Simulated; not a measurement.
## Collinear magnetic orders of EuAs

Does EuAs prefer parallel or opposed moments?

Calculated with an electronic-structure code; PBEsol with U = 6 eV on Eu f; plane-wave spin-polarised DFT, collinear, default PAW files, self-consistent single point.

This is a report of a sequence of runs, with most program output left out.

## (1) Set-up

It takes space group P-6m2 (No. 187, hexagonal). Conventional cell: a = 4.619 Å, b = 4.619 Å, c = 6.209 Å, α = 90.00°, β = 90.00°, γ = 120.00°. Eu has 6 As at 3.10 Å nearest. Nearest to Eu lie 6 As at 3.07 Å. Nearest to As lie 1 As at 3.06 Å and 6 Eu at 3.07 to 3.10 Å. Farther neighbours are not listed.

## (2) Run 1 (ferro ++)

The first start has every moment pointing the same way.

The input, input.yaml:

```yaml
crystal:
  lattice:
    - [4.6189257799, 0.0, 0.0]
    - [-2.3094628899, 4.0001070636, 0.0]
    - [0.0, 0.0, 6.209006]
  atoms:
    - { symbol: Eu, position: [0.0, 0.0, 0.5], spin: 7.0 }
    - { symbol: Eu, position: [0.33333333, 0.66666667, 0.0], spin: 7.0 }
    - { symbol: As, position: [0.66666667, 0.33333333, 0.7537] }
    - { symbol: As, position: [0.66666667, 0.33333333, 0.2463] }
magnetization:
  spin_polarized: true
kpoints:
  mp_grid: { grid: [12, 12, 8] }
hamiltonian:
  xc: pbesol
  hubbard: { sites: [{ species: Eu, l: f, u_eff: 6.0 }] }
scf:
  occupations: { method: fermi_dirac, width: 0.1 }
  lower_state_search: "off"
checkpoint:
  write: ground.run
  compress: false
  write_wavefunctions: false
  write_every: 100000
output:
  write_density: true
  write_potential: true
  elf: true
  volumetric_format: npy
```

On the command line:

```bash
dft run input.yaml --threads 2 --pin off --max-ram 5120MiB --backend cpu --events-out ev --progress --plain --runs-dir out
```

Wall time 2.4 min (2 threads of Arm Neoverse V1, shared host); peak memory 1 GiB; 4.5 min of CPU time.

Site moment by atom:

```
atom  site moment (μB)
 Eu1              6.85
 Eu2              6.84
 As3             -0.08
 As4             -0.08
```

The run ends ferromagnetic, with moments up to 6.85 μB.

Spin density in the ac plane at fractional y = 0.333, with atoms of As within 0.2 Å of it.

Ten even steps from '_' (-1.91 × 1e-2 e/Å³) to '@' (1.89 × 1e-2 e/Å³), each cell a mean:
```
##%%@@@@##**++++========++**
**##%%%%##**====--------==++
****####**++--::::----::--==
++******++==..__--**==__..--
++******++--..__==%%++____--
++**##**++==::..::==--..::==
**######**++==----------==++
##%%@@%%##**++==========++**
##@@@@@@%%**++++======++++**
##%%@@@@##**++++======++++**
**##%%%%##**++============++
****####**++--::::----::--==
++******++==::__--**==__..--
++******++--..__==%%**____--
++**##**++==::..::==--..::==
**######**++==----------==++
##%%@@%%##**++==========++**
##@@@@@@%%**++++======++++**
```
Columns run along a (4.6 Å), rows up along c (6.2 Å). Atoms in or near the plane, at fractional coordinates: As at (0.67, 0.75), As at (0.67, 0.25).

Valence density in the ac plane at fractional y = 0.333, with atoms of As within 0.2 Å of it. It is the smooth field of the valence electrons, not physical close to the nuclei.

Ten steps, logarithmic in the rise over the least value, from '0' (0 e/Å³) to '9' (28 e/Å³), each cell a mean:
```
00000000111000
00000001222110
00000012465310
00000014798421
00000014898521
00000013576310
00000011232110
00000000111000
00000000000000
00000000010000
00000001121100
00000012454210
00000013798421
00000114898521
00000013676311
00000011333210
00000001111100
00000000000000
```
Columns run along a (4.6 Å), rows up along c (6.2 Å). Atoms in or near the plane, at fractional coordinates: As at (0.67, 0.75), As at (0.67, 0.25).

ELF in the ac plane at fractional y = 0.333, with atoms of As within 0.2 Å of it. It is the smooth field of the valence electrons, not physical close to the nuclei.

Ten even steps from '_' (0.06) to '@' (0.77), each cell a mean:
```
____________::==++++++++--..
__________::**##******##**==
--______::**%%%%**==++##%%##
**..__..++@@@@%%--::::##@@@@
**::__..++@@@@##--::::##@@@@
==..____--##@@%%++--++%%@@%%
..______..==######****####++
__________..--++******++==..
____..______..--======--::__
____________::==++++++==--..
__________::**##******##**--
--______::**%%%%**++**%%%%##
**..__..++@@@@%%==::--##@@@@
**::__..++@@@@##--::::##@@@@
==..____--##@@%%++--==##@@%%
..______..==####******####++
__________..==**********==::
____..______..--==++====::__
```
Columns run along a (4.6 Å), rows up along c (6.2 Å). Atoms in or near the plane, at fractional coordinates: As at (0.67, 0.75), As at (0.67, 0.25).

## (3) Run 2 (antiferro +−)

Opposed moments come next; the k mesh has the same density, so that energies compare.

input.yaml, the sections that differ from step 2:

```yaml
crystal:
  lattice:
    - [4.6189257799, 0.0, 0.0]
    - [-2.3094628899, 4.0001070636, 0.0]
    - [0.0, 0.0, 6.209006]
  atoms:
    - { symbol: Eu, position: [0.0, 0.0, 0.5], spin: 7.0 }
    - { symbol: Eu, position: [0.33333333, 0.66666667, 0.0], spin: -7.0 }
    - { symbol: As, position: [0.66666667, 0.33333333, 0.7537] }
    - { symbol: As, position: [0.66666667, 0.33333333, 0.2463] }
# magnetization, kpoints, hamiltonian, scf, checkpoint: as in step 2
# output: removed
```

It took 2.2 min on 2 threads; peak memory 1.1 GiB; 4.4 min of CPU time.

Site moment by atom:

```
atom  site moment (μB)
 Eu1              6.87
 Eu2             -6.86
 As3              0.00
 As4              0.00
```

The run ends antiferromagnetic, with moments up to 6.87 μB, 0.891 meV an atom above the first run in free energy.

## (4) Start 3: antiferro q=(0,1/2,0) +−−+

Wavevectors q are in fractions of the reciprocal vectors of the first cell as typed.

This order needs a doubled cell of 8 atoms.

input.yaml, the sections that differ from step 3:

```yaml
crystal:
  lattice:
    - [4.6189257799, 0.0, 0.0]
    - [-4.6189257798, 8.0002141272, 0.0]
    - [0.0, 0.0, 6.209006]
  atoms:
    - { symbol: Eu, position: [0.0, 0.0, 0.5], spin: 7.0 }
    - { symbol: Eu, position: [0.0, 0.5, 0.5], spin: -7.0 }
    - { symbol: Eu, position: [0.33333333, 0.333333335, 0.0], spin: -7.0 }
    - { symbol: Eu, position: [0.33333333, 0.833333335, 0.0], spin: 7.0 }
    - { symbol: As, position: [0.66666667, 0.166666665, 0.7537] }
    - { symbol: As, position: [0.66666667, 0.666666665, 0.7537] }
    - { symbol: As, position: [0.66666667, 0.166666665, 0.2463] }
    - { symbol: As, position: [0.66666667, 0.666666665, 0.2463] }
kpoints:
  mp_grid: { grid: [12, 6, 8] }
# magnetization, hamiltonian, scf, checkpoint: as in step 3
```

Run time: 5.5 min. Hardware: 2 threads; peak memory 3.6 GiB; 11 min of CPU time.

Site moment by atom:

```
atom  site moment (μB)
 Eu1              6.88
 Eu2             -6.88
 Eu3             -6.87
 Eu4              6.87
 As5              0.00
 As6              0.00
 As7              0.00
 As8              0.00
```

The run ends antiferromagnetic, with moments up to 6.88 μB, 3.22 meV an atom below the first run in free energy.

## (5) Order 4, typed as antiferro q=(0,1/2,0) +−+−

A self-consistent run from these starting moments shows which magnetic state they lead to.

The cell is doubled to 8 atoms to hold this order.

Edit input.yaml of step 4 so:

```diff
@@ -8,4 +8,4 @@
     - { symbol: Eu, position: [0.0, 0.5, 0.5], spin: -7.0 }
-    - { symbol: Eu, position: [0.33333333, 0.333333335, 0.0], spin: -7.0 }
-    - { symbol: Eu, position: [0.33333333, 0.833333335, 0.0], spin: 7.0 }
+    - { symbol: Eu, position: [0.33333333, 0.333333335, 0.0], spin: 7.0 }
+    - { symbol: Eu, position: [0.33333333, 0.833333335, 0.0], spin: -7.0 }
     - { symbol: As, position: [0.66666667, 0.166666665, 0.7537] }
```

Wall time 5.4 min (2 threads); peak memory 3.6 GiB; 10 min of CPU time.

The run ends antiferromagnetic, with moments up to 6.86 μB, 2.74 meV an atom above the first run in free energy.

## (6) Start 5: antiferro q=(0,1/2,1/2) +−+−

This order needs a doubled cell of 8 atoms.

This run holds the same structure in another cell (c 6.209 → 7.739 Å, α 90.0 → 53.4°, β 90.0 → 107.4°).

input.yaml, the sections that differ from step 5:

```yaml
crystal:
  lattice:
    - [4.6189257799, 0.0, 0.0]
    - [-4.6189257798, 8.0002141272, 0.0]
    - [-2.3094628899, 4.0001070636, 6.209006]
  atoms:
    - { symbol: Eu, position: [0.0, 0.75, 0.5], spin: 7.0 }
    - { symbol: Eu, position: [0.0, 0.25, 0.5], spin: -7.0 }
    - { symbol: Eu, position: [0.33333333, 0.333333335, 0.0], spin: 7.0 }
    - { symbol: Eu, position: [0.33333333, 0.833333335, 0.0], spin: -7.0 }
    - { symbol: As, position: [0.66666667, 0.789816665, 0.7537] }
    - { symbol: As, position: [0.66666667, 0.289816665, 0.7537] }
    - { symbol: As, position: [0.66666667, 0.043516665, 0.2463] }
    - { symbol: As, position: [0.66666667, 0.543516665, 0.2463] }
kpoints:
  mp_grid: { grid: [11, 11, 11] }
# magnetization, hamiltonian, scf, checkpoint: as in step 5
```

The job ended after 23 s (2 threads; peak memory 2.9 GiB).

The program refused the input before any cycle.

The program's message: “Error: memory limit exceeded: the `cold-start seed` phase needs 7.63 GiB against the run's memory maximum of 5.00 GiB; largest carriers: wavefunctions 4.60 GiB, hubbard atomic tables 2.54 GiB, unmodel …”

The program's reason: memory limit exceeded: the `cold-start seed` phase needs 7.63 GiB against the run's memory maximum of 5.00 GiB.

## (7) Energies of the orders

Lowest of the starts tried; no proof of the ground state. Ranking, by row:

```
               typed order        final state  order kept  energy over the lowest (meV an atom)  energy (meV a magnetic atom)  largest moment (μB)  net moment (μB a cell)  atoms
antiferro q=(0,1/2,0) +--+  antiferromagnetic         yes                                     0                             0                6.877                       0      8
                  ferro ++      ferromagnetic         yes                                 3.217                         6.435                6.848                   13.85      4
              antiferro +-  antiferromagnetic         yes                                 4.109                         8.217                6.868                   0.013      4
antiferro q=(0,1/2,0) +-+-  antiferromagnetic         yes                                 5.958                         11.92                6.859                       0      8
```

## (8) Summary of results

| Quantity | Value |
| --- | --- |
| lowest state found | antiferromagnetic (typed antiferro q=(0,1/2,0) +−−+) |
| largest site moment in that state | 6.88 μB |
| net moment a cell in that state | 0 μB |
| next state | ferromagnetic, 6.43 meV a magnetic atom higher |

In words: Of the runs that finished, the antiferromagnetic state from the start «antiferro q=(0,1/2,0) +−−+» lies lowest, with moments up to 6.88 μB, 6.4 meV a magnetic atom below the next, a ferromagnetic state. The moments on Eu change by no more than 1 % between the orders, so they keep their size. Not in the ranking, since the run did not finish: «antiferro q=(0,1/2,1/2) +−+−».

To bear in mind: Only free energies at a smearing of 0.1 eV are compared; with states at the Fermi level the differences shift at zero width. Only 4 distinct end states were reached, which is no proof of the ground state: further patterns and wavevectors are not in the ranking. The cell is a computed entry of a database, at its computed volume; whether it is the phase that this substance takes at low temperature was not checked, so the results belong to this structure alone. The program's own search for lower states was off in the run that this rests on. The 4f shell is half filled, so it carries no orbital moment to first order.

[Logs and program files are shortened in this print: banners, set-up blocks, solver, clock and traceback lines can be left out without a mark of their own.]

[Logs are printed without paths, hosts, clocks, repeated set-up lines and the standing remarks that a program may print on its own settings, such as how far it seeks lower states.]

[Hosts, paths, dates, database ids (printed as entryN), source tags and the programs' standing remarks are cut or masked in the printed files.]

[Where a cell is said to come from a database of computed structures, the database is the Materials Project.]
